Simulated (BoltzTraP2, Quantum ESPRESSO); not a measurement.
Consider KF, space group Pm-3m.

```cif
data_structure
_symmetry_space_group_name_H-M 'P 1'
_symmetry_Int_Tables_number 1
_cell_length_a 3.0829
_cell_length_b 3.0829
_cell_length_c 3.0829
_cell_angle_alpha 90.000
_cell_angle_beta 90.000
_cell_angle_gamma 90.000
_cell_volume 29.30
loop_
_atom_site_label
_atom_site_type_symbol
_atom_site_fract_x
_atom_site_fract_y
_atom_site_fract_z
_atom_site_occupancy
K1 K 0.00000 0.00000 0.00000 1
F2 F 0.50000 0.50000 0.50000 1
```

Method: DFT LDA, scalar-relativistic, plane waves, GBRV ultrasoft pseudopotentials (Quantum ESPRESSO 7.5). Settings: cutoff 45 Ry, 6×6×6 k-mesh, fixed occupations, response threshold 1.00e-16, field response on, q point (0, 0, 0). Semilocal functionals usually give gaps that are too small, and light masses that are too light along with them.

Normalised displacements of the dynamical-matrix file; no sum rule.

What does the calculation give for the vibrational modes at Γ?

2 atoms give 6 modes, of which three are translations at zero and 3 are optical. In the optical mode the centre of mass rests, so F takes the share M(K)/(M(F) + M(K)) = 67 % of the kinetic energy. The highest mode in this list at Γ, 181.3 cm⁻¹, has its largest share on F (67 % of the kinetic energy).

Modes at Γ, with each element's share of the kinetic energy (negative means imaginary):

```csv
mode,frequency (cm⁻¹),symmetry,K %,F %
1,-10.6,T_1u G_15 G_4- I,67,33
2,-10.6,T_1u G_15 G_4- I,67,33
3,-10.6,T_1u G_15 G_4- I,67,33
4,181.3,T_1u G_15 G_4- I,33,67
5,181.3,T_1u G_15 G_4- I,33,67
6,181.3,T_1u G_15 G_4- I,33,67
```

Displacements in mode 5 (181.3 cm⁻¹), the largest set to 1:
```
K1   0.00  0.00 -0.49
F2   0.00  0.00  1.00
```

Measured cost of this study's runs, whether or not they are used above (LDA, KF, 2 atoms), on shared hosts:

| program | run | k-mesh | cutoff | dense mesh | hardware | runs | wall time |
| --- | --- | --- | --- | --- | --- | --- | --- |
| Quantum ESPRESSO's pw.x | SCF | 6×6×6 | 45 Ry | – | 4 MPI ranks of Arm Neoverse V2 | 8 | 1.8 to 2.7 s each |
| Quantum ESPRESSO's pw.x | cell relaxation | 6×6×6 | 45 Ry | – | 4 MPI ranks of Arm Neoverse V2 | 1 | 12 s |
| Quantum ESPRESSO's pw.x | states at fixed density | 22×22×22 | 45 Ry | 22×22×22 | 4 MPI ranks of Arm Neoverse V2 | 1 | 14 s |
| Quantum ESPRESSO's pw.x | bands at fixed density | – | 45 Ry | – | 4 MPI ranks of Arm Neoverse V2 | 8 | 0.94 to 6.7 s each |
| BoltzTraP2 | BoltzTraP2 interpolation and integration | – | – | 22×22×22 | 4 threads of Arm Neoverse V2 | 1 | 4.6 s |
| Quantum ESPRESSO's ph.x | phonons by linear response | 6×6×6 | 45 Ry | – | 4 MPI ranks of Arm Neoverse V2 | 1 | 14 s |
| Quantum ESPRESSO's dynmat.x | zone-centre modes, IR and Raman | 6×6×6 | 45 Ry | – | 1 thread of Arm Neoverse V2 | 2 | 0.47 s each |

Each time is that of one step. Some steps read the files of earlier runs, which need not all be listed here.

[Launcher and loader lines and one remark on files are left out of these logs.]

[Logs are printed without paths, hosts, clocks, repeated set-up lines and the standing remarks that a program may print on its own settings, such as how far it seeks lower states.]

[Hosts, paths, dates, database ids (printed as entryN), source tags and the programs' standing remarks are cut or masked in the printed files.]
